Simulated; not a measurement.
# What other settings do to the phonons of CsO (Immm)

Wanted: the effect of changed and faulty phonon settings on CsO (Immm).

Main program and level: unnamed code; DFT LDA, scalar-relativistic, plane waves, PAW.

### 1. Starting point

The structure is orthorhombic, space group Immm (No. 71). Conventional cell: a = 4.186 Å, b = 6.206 Å, c = 7.298 Å, α = 90.00°, β = 90.00°, γ = 90.00°. Cs has 6 O at 2.86 to 3.00 Å nearest. Nearest to O lie 1 O at 1.46 Å and 6 Cs at 2.86 to 3.00 Å. Farther neighbours and most contacts between anions are not listed.

### 2. Linear response at the zone centre

The cell comes from relaxations at this level that are not shown. The zone centre is the only wavevector solved here; it holds the modes that light can see, as far as symmetry allows. The response to a homogeneous field gives the Born charges and the dielectric tensor, and its change with displacement the Raman tensors.

The input, input.yaml:

```yaml
crystal:
  lattice:
    - [-2.0928214921, 3.1030796914, 3.6488005747]
    - [2.0928214921, -3.1030796914, 3.6488005747]
    - [2.0928214921, 3.1030796914, -3.6488005747]
  atoms:
    - { symbol: Cs, position: [0.7481859745, 0.7481859745, 0.0] }
    - { symbol: Cs, position: [0.2518140255, 0.2518140255, 0.0] }
    - { symbol: O, position: [0.6177142476, 0.0, 0.6177142476] }
    - { symbol: O, position: [0.3822857524, 0.0, 0.3822857524] }
kpoints:
  mp_grid: { grid: [8, 8, 8] }
hamiltonian:
  xc: lda
scf:
  occupations: { method: fixed }
output:
  eigenvalues: true
phonons:
  method: dfpt
  dielectric: true
  rigid_motions: translations
  raman: true
```

Launch:

```
$ dft run input.yaml --threads 4 --pin off --max-ram 7168MiB --backend cpu --events-out ev --progress --plain --runs-dir out
```

Numbers of over 12 decimals in the logs are rounded to 6 here.

Output:

```text
Engine: dft, aarch64-unknown-linux-gnu
Pseudopotentials: kind: paw
Pseudopotential: Cs, paw, valence charge 9, recommended cutoff 420 eV (normal), Cs.paw
Pseudopotential: O, paw, valence charge 6, recommended cutoff 420 eV (normal), O.paw
Functional definition: SPW92
  exchange = slater_x
  correlation = pw_c
Crystal: 4 atoms, lattice volume = 94.784 Å³
Basis set: ecut = 420 eV, 1849 PW (Γ), exchange–correlation on 72×72×72 points (8 copies of the dense FFT grid, shifted against one another)
Bands: 19, of which v1, the nominal top of the filled ones, is band 15 counted from 1 (14 counted from 0)
Symmetry: 8 space group operations
k-points: 260 of 512 (irreducible under 1 space group operation, time reversal used)
Non-local potential: Cs, projectors of the file, l = 0: 3, l = 1: 2, l = 2: 2, l = 3: 2
Non-local potential: O, projectors of the file, l = 0: 2, l = 1: 2, l = 2: 1
PAW form: soft (Blöchl's): semilocal exchange-correlation on the pseudo side does not see the compensation charge
PAW frozen core: Cs, regenerated for the run's functional, and the local potential with it (the file was generated under x = pbe(κ = 0.804, μ = 0.219515), c = pbe(β = 0.066725))
PAW frozen core: O, regenerated for the run's functional, and the local potential with it (the file was generated under x = pbe(κ = 0.804, μ = 0.219515), c = pbe(β = 0.066725))
PAW one-centre angular grid: Cs, 194 points (default); XC on 64 Gauss nodes
PAW one-centre angular grid: O, 110 points (default); XC on 64 Gauss nodes
Initial density: superposition of atomic densities (neutral atoms: chi_scale 0, normalization atom), corrected by the library's trained network
Initial wavefunctions: pseudopotential atomic-orbital guess
Functional: x = slater, c = lda
SCF iter   1: F=—  HF=-12119.832104 eV  |F-HF|=—  |Δ(HF+E_count)|=         —  Δρ=1.57e-2  dr2=2.55e-1  ethr=1.77e-3  ⟨swp⟩=4.4  Hψ=23256  notcnv=0  defer=430
preconditioner: auto → none  [insulator: Δε(μ)=1.348 eV  Ē_g=10.290 eV  n_scr=16 (ndim 8)  ℏωp=18.7 eV  f_vac=0.069  ε∞_Penn≈4.3]
SCF iter   2: F=—  HF=-12119.821689 eV  |F-HF|=—  |Δ(HF+E_count)|=   1.04e-2  Δρ=1.48e-2  dr2=1.96e-1  ethr=8.49e-4  ⟨swp⟩=2.7  Hψ=11692  notcnv=0  defer=504
SCF iter   3: F=—  HF=-12119.772593 eV  |F-HF|=—  |Δ(HF+E_count)|=   4.91e-2  Δρ=1.98e-3  dr2=1.71e-3  ethr=6.53e-4  ⟨swp⟩=2.2  Hψ=8111  notcnv=0  defer=465
SCF iter   4: F=—  HF=-12119.772339 eV  |F-HF|=—  |Δ(HF+E_count)|=   2.54e-4  Δρ=4.31e-4  dr2=1.34e-4  ethr=5.71e-6  ⟨swp⟩=2.9  Hψ=10037  notcnv=0  defer=520
SCF iter   5: F=—  HF=-12119.772318 eV  |F-HF|=—  |Δ(HF+E_count)|=   2.01e-5  Δρ=5.54e-5  dr2=1.86e-6  ethr=4.48e-7  ⟨swp⟩=2.8  Hψ=8236  notcnv=0  defer=156
SCF iter   6: F=—  HF=-12119.772318 eV  |F-HF|=—  |Δ(HF+E_count)|=   3.23e-7  Δρ=1.36e-5  dr2=1.94e-7  ethr=6.22e-9  ⟨swp⟩=2.7  Hψ=8493  notcnv=0  defer=1
SCF iter   7: F=—  HF=-12119.772318 eV  |F-HF|=—  |Δ(HF+E_count)|=   4.61e-8  Δρ=2.66e-6  dr2=5.31e-9  ethr=6.46e-10  ⟨swp⟩=2.0  Hψ=6728  notcnv=0  defer=1
SCF iter   8: F=—  HF=-12119.772318 eV  |F-HF|=—  |Δ(HF+E_count)|=  9.35e-10  Δρ=3.60e-7  dr2=1.11e-10  ethr=1.77e-11  ⟨swp⟩=2.0  Hψ=6962  notcnv=0  defer=1
SCF iter   9: F=-12119.772318 eV  HF=-12119.772318 eV  |F-HF|=3.64e-12  |Δ(HF+E_count)|=  1.27e-11  Δρ=3.41e-8  dr2=9.67e-13  ethr=1.00e-12  ⟨swp⟩=8.2  Hψ=31326  notcnv=0
SCF 1 converged in 9 iterations: F = -12119.772318 eV  dr2 = 9.67e-13
  greatest PAW one-centre occupation: 0.928 electrons in one spin orbital (limit 2), on the Cs atom at site 1 (counted from 0), in its partial waves of l = 0
NSCF: frozen V_eff on 4 k-points
DFPT response loops at Γ: preconditioner auto → Resta (q_TF=auto, 2.252 Å⁻¹)  ε∞=5.9 (no band partly filled); β = 1.00, the filter's whole step (`scf.mixing.beta` (0.50) is not read by the response loops at its default; to damp them type it under 1.00, their step now; it binds the ground state too); Broyden in place of MSR1
── the response to a field inside a basis, on 8×8×8 k-points: an SCF that follows is theirs, and a resumed run solves both again ──
Bands: 16, of which v1, the nominal top of the filled ones, is band 15 counted from 1 (14 counted from 0)
k-points: 94 of 512
Initial density: handed on by an earlier stage of this run
Initial wavefunctions: pseudopotential atomic-orbital guess (no wavefunctions were taken with the density)
Eigensolver: Dense (94 Hₖ)
SCF iter   1: F=—  HF=-12119.774626 eV  |F-HF|=—  |Δ(HF+E_count)|=         —  Δρ=4.32e-4  dr2=3.38e-5  ethr=1.00e-1
preconditioner: auto → none  [insulator: Δε(μ)=1.748 eV  Ē_g=9.282 eV  n_scr=16 (ndim 8)  ℏωp=18.7 eV  f_vac=0.063  ε∞_Penn≈5.1]
SCF iter   2: F=—  HF=-12119.774616 eV  |F-HF|=—  |Δ(HF+E_count)|=   9.64e-6  Δρ=1.96e-4  dr2=1.96e-5  ethr=1.13e-7
SCF iter   3: F=—  HF=-12119.774614 eV  |F-HF|=—  |Δ(HF+E_count)|=   1.73e-6  Δρ=1.34e-4  dr2=9.41e-6  ethr=6.53e-8
SCF iter   4: F=—  HF=-12119.774612 eV  |F-HF|=—  |Δ(HF+E_count)|=   2.48e-6  Δρ=1.33e-5  dr2=6.04e-8  ethr=3.14e-8
SCF iter   5: F=—  HF=-12119.774612 eV  |F-HF|=—  |Δ(HF+E_count)|=   3.81e-9  Δρ=3.06e-6  dr2=3.66e-9  ethr=2.01e-10
SCF iter   6: F=-12119.774612 eV  HF=-12119.774612 eV  |F-HF|=5.46e-12  |Δ(HF+E_count)|=  4.22e-10  Δρ=3.38e-7  dr2=5.02e-11  ethr=1.22e-11
SCF 1 converged in 6 iterations: F = -12119.774612 eV  dr2 = 5.02e-11
DFPT response loops at Γ: mixed as the last ones told, above
DFPT response loops at Γ: mixed as the last ones told, above
SCF converged after 9 iterations
Free energy (F): -12119.772318 eV
Harris-Foulkes:  -12119.772318 eV  (|F-HF|=3.64e-12)
Internal energy: -12119.772318 eV  (E = F + TS)
E sigma→0 (E₀):  -12119.772318 eV
Fermi energy:    7.474069 eV
--- Per-component energies (eV) ---
  E_band       = -67.068035
  E_kinetic    = 635.444022
  E_local      = -1347.927827  (includes V_loc(G=0)·N_el)
  E_nonlocal   = 165.526102
  E_hartree    = 520.590530
  E_xc         = -493.391772
  E_vxc        = -443.327505  (∫ρ·V_xc dr)
  E_paw        = -10098.473818  (= ΣΔE_a)
  E_vpaw       = -117.968702  (= ΣTr[D̂ρ^β])
  E_aug_tail   = 0.004844  (compensation charges beyond the density's cutoff)
  E_ewald      = -1502.279357
  E_core_change = 0.734955  (= ΣΔE_core)
  E_smearing   = -0.000000  (= −TS)
  E_closure    = 0.000000  (closes the sum)
  Σ components = -12119.772318   (vs F -12119.772318, Δ=0.00e0)
--- Band table (eV; the first three rows and the last of 260) ---
  k-point 0: bands = [... 11 lower, 3.1673, 3.2735, 6.5333, 7.4741, 9.2864, 9.5805, 10.1774, 11.5893]
  k-point 1: bands = [... 11 lower, 3.1923, 3.4095, 6.5456, 7.3710, 9.4310, 10.0932, 10.4557, 11.8319]
  k-point 2: bands = [... 11 lower, 3.3067, 3.6354, 6.5725, 7.0729, 9.8434, 10.6299, 11.2572, 11.7835]
  k-point 259: bands = [... 11 lower, 3.0234, 3.5864, 6.6367, 6.8545, 9.2495, 11.2526, 11.3141, 11.4168]
--- Phonons (Γ-DFPT): 6 representative perturbations + reference, on 260 of 512 k-points (Σ response iterations 18) ---
  k mesh reduced under 1 symmetry operation, with k and −k counted as one. Each operation leaves every solved perturbation unchanged. A smaller set is not considered because the run solves the response to a homogeneous field
  ASR residual: 1.236e-5 → 0.000e0 eV/Å²; symmetrization residual: 9.346e-6 eV/Å²
  ASR residual per site (eV/Å²): 1.17e-5 1.17e-5 1.24e-5 1.24e-5
  Γ frequencies (cm⁻¹): 0.00 0.00 0.00 75.22 87.75 104.32 164.26 165.67 187.11 201.94 279.22 868.11
  ε∞ (high-frequency dielectric tensor):
        3.379701     0.000000     0.000000
        0.000000     3.516362    -0.000000
        0.000000    -0.000000     3.421769
  ε⁰ (static dielectric tensor: ions relaxed, cell fixed):
        7.122995     0.000000     0.000000
        0.000000     8.146048    -0.000000
        0.000000    -0.000000     7.339013
  ε⁰ − ε∞ (ionic part):
        3.743293     0.000000     0.000000
        0.000000     4.629686    -0.000000
        0.000000    -0.000000     3.917244
  softest optical mode at Γ: 75.22 cm⁻¹; the repairs (sum rule, projections) moved no ω² at Γ by more than (1.45 cm⁻¹)²
  Born effective charges Z* (e; rows j = field, columns β = displacement):
    site 0:
         1.44895   -0.00000    0.00000
         0.00000    1.31071   -0.00000
         0.00000    0.00000    1.37341
    site 1:
         1.44895   -0.00000    0.00000
         0.00000    1.31071   -0.00000
         0.00000    0.00000    1.37341
    site 2:
        -1.44895    0.00000   -0.00000
        -0.00000   -1.31071    0.00000
        -0.00000   -0.00000   -1.37341
    site 3:
        -1.44895   -0.00000   -0.00000
        -0.00000   -1.31071    0.00000
        -0.00000   -0.00000   -1.37341
  Z* charge neutrality: 9.239e-4 e pre-enforcement
  solved inside a basis spanned on kpoints, on 8×8×8 k-points: ε∞ is read to err by 9.4e-3, Z* by 9.9e-3 e (field_mesh: kpoints solves on kpoints); Z* is corrected for what the basis lacks
  Raman tensors (in the event stream and the table raman_tensors.tsv): an entry may err by 4.9e-2 Å², one of the second-order susceptibility by 2.0e-19 pm/V (basis, points and sum rule); their sum over the sites missed zero by 1.776e-15 Å² ahead of its enforcement
  optical modes at Γ without the LO–TO term, one row a degenerate level:
      ω (cm⁻¹)  modes    IR ((D/Å)²/amu)  static Raman (Å⁴/amu)  depolarisation
         75.22      1             0.0000                 3.1890           0.750
         87.75      1             0.0000                 0.7886           0.750
        104.32      1             0.0000                 9.6166           0.298
        164.26      1             5.5511                 0.0000               —
        165.67      1             0.0000                 0.5418           0.750
        187.11      1             6.0949                 0.0000               —
        201.94      1             6.7838                 0.0000               —
        279.22      1             0.0000                33.8741           0.750
        868.11      1             0.0000               284.3707           0.016
  optical modes at Γ + LO–TO along q̂ = [1.0000, 0.0000, 0.0000]:
      ω (cm⁻¹)  modes    IR ((D/Å)²/amu)  static Raman (Å⁴/amu)  depolarisation
         75.22      1             0.0000                 3.1890           0.750
         87.75      1             0.0000                 0.7886           0.750
        104.32      1             0.0000                 9.6166           0.298
        164.26      1             5.5511                 0.0000               —
        165.67      1             0.0000                 0.5418           0.750
        187.11      1             6.0949                 0.0000               —
        279.22      1             0.0000                33.8741           0.750
        293.17      1             6.7838                 0.0000               —
        868.11      1             0.0000               284.3707           0.016
  optical modes at Γ + LO–TO along q̂ = [0.0000, 1.0000, 0.0000]:
      ω (cm⁻¹)  modes    IR ((D/Å)²/amu)  static Raman (Å⁴/amu)  depolarisation
         75.22      1             0.0000                 3.1890           0.750
         87.75      1             0.0000                 0.7886           0.750
        104.32      1             0.0000                 9.6166           0.298
        165.67      1             0.0000                 0.5418           0.750
        187.11      1             6.0949                 0.0000               —
        201.94      1             6.7838                 0.0000               —
        250.01      1             5.5511                 0.0000               —
        279.22      1             0.0000                33.8741           0.750
        868.11      1             0.0000               284.3707           0.016
  optical modes at Γ + LO–TO along q̂ = [0.0000, 0.0000, 1.0000]:
      ω (cm⁻¹)  modes    IR ((D/Å)²/amu)  static Raman (Å⁴/amu)  depolarisation
         75.22      1             0.0000                 3.1890           0.750
         87.75      1             0.0000                 0.7886           0.750
        104.32      1             0.0000                 9.6166           0.298
        164.26      1             5.5511                 0.0000               —
        165.67      1             0.0000                 0.5418           0.750
        201.94      1             6.7838                 0.0000               —
        274.03      1             6.0949                 0.0000               —
        279.22      1             0.0000                33.8741           0.750
        868.11      1             0.0000               284.3707           0.016
```

The job ended after 14 min (4 threads of Arm Neoverse N1, shared host; peak memory 2.5 GiB; 42 min of CPU time).

Numbers from this step:

```yaml
gap_on_the_k_mesh: 1.697 eV
volume_per_atom: 23.70 Å³
sum_rule_residual_before_enforcement: 1.24e-5 eV/Å²
miss_of_the_charge_sum_rule: 9.24e-4 e
estimated_error_of_the_dielectric_tensor: 0.009372
estimated_error_of_the_born_charges: 0.009864 e
point_group: mmm
highest_optical_mode_at_the_zone_centre_no_lo_to_term: 868.1 cm⁻¹
lowest_optical_zone_centre_mode: 75.22 cm⁻¹
mean_high_frequency_dielectric_constant: 3.439
largest_born_charge_third_of_the_trace: 1.378 e
mean_static_dielectric_constant: 7.536
top_of_the_zone_centre_spectrum_with_the_field: 868.1 cm⁻¹
```

Without the LO-TO term. Patterns of degenerate modes are one choice out of their space. Modes at Γ, with each element's share of the kinetic energy:

| mode | frequency (cm⁻¹) | symmetry | Cs % | O % |
| --- | --- | --- | --- | --- |
| 1 | 0.0 | acoustic | 89 | 11 |
| 2 | 0.0 | acoustic | 89 | 11 |
| 3 | 0.0 | acoustic | 89 | 11 |
| 4 | 75.2 | B2g | 100 | 0 |
| 5 | 87.8 | B3g | 99 | 1 |
| 6 | 104.3 | Ag | 100 | 0 |
| 7 | 164.3 | B2u | 11 | 89 |
| 8 | 165.7 | B3g | 1 | 99 |
| 9 | 187.1 | B1u | 11 | 89 |
| 10 | 201.9 | B3u | 11 | 89 |
| 11 | 279.2 | B1g | 0 | 100 |
| 12 | 868.1 | Ag | 0 | 100 |

Displacements in mode 4 (75.2 cm⁻¹), the largest set to 1:
```
Cs1  1.00  0.00  0.00
Cs2 -1.00  0.00  0.00
O3   0.00  0.00  0.00
O4   0.00  0.00  0.00
```

Displacements in mode 12 (868.1 cm⁻¹), the largest set to 1:
```
Cs1  0.00  0.00  0.00
Cs2  0.00  0.00  0.00
O3   0.00  1.00  0.00
O4   0.00 -1.00  0.00
```

Before it was imposed, the acoustic sum rule was missed by 1.2e-5 eV/Å² and the charge sum rule by 9.2e-4 e. Small misses are needed for a sound result but don't prove that mesh and cutoff are converged. The lowest optical mode is real, 75.2 cm⁻¹.

(Continued in part 2 of 3.)

[Logs are printed without paths, hosts, clocks, repeated set-up lines and the standing remarks that a program may print on its own settings, such as how far it seeks lower states.]

[Hosts, paths, dates, database ids (printed as entryN), source tags and the programs' standing remarks are cut or masked in the printed files.]
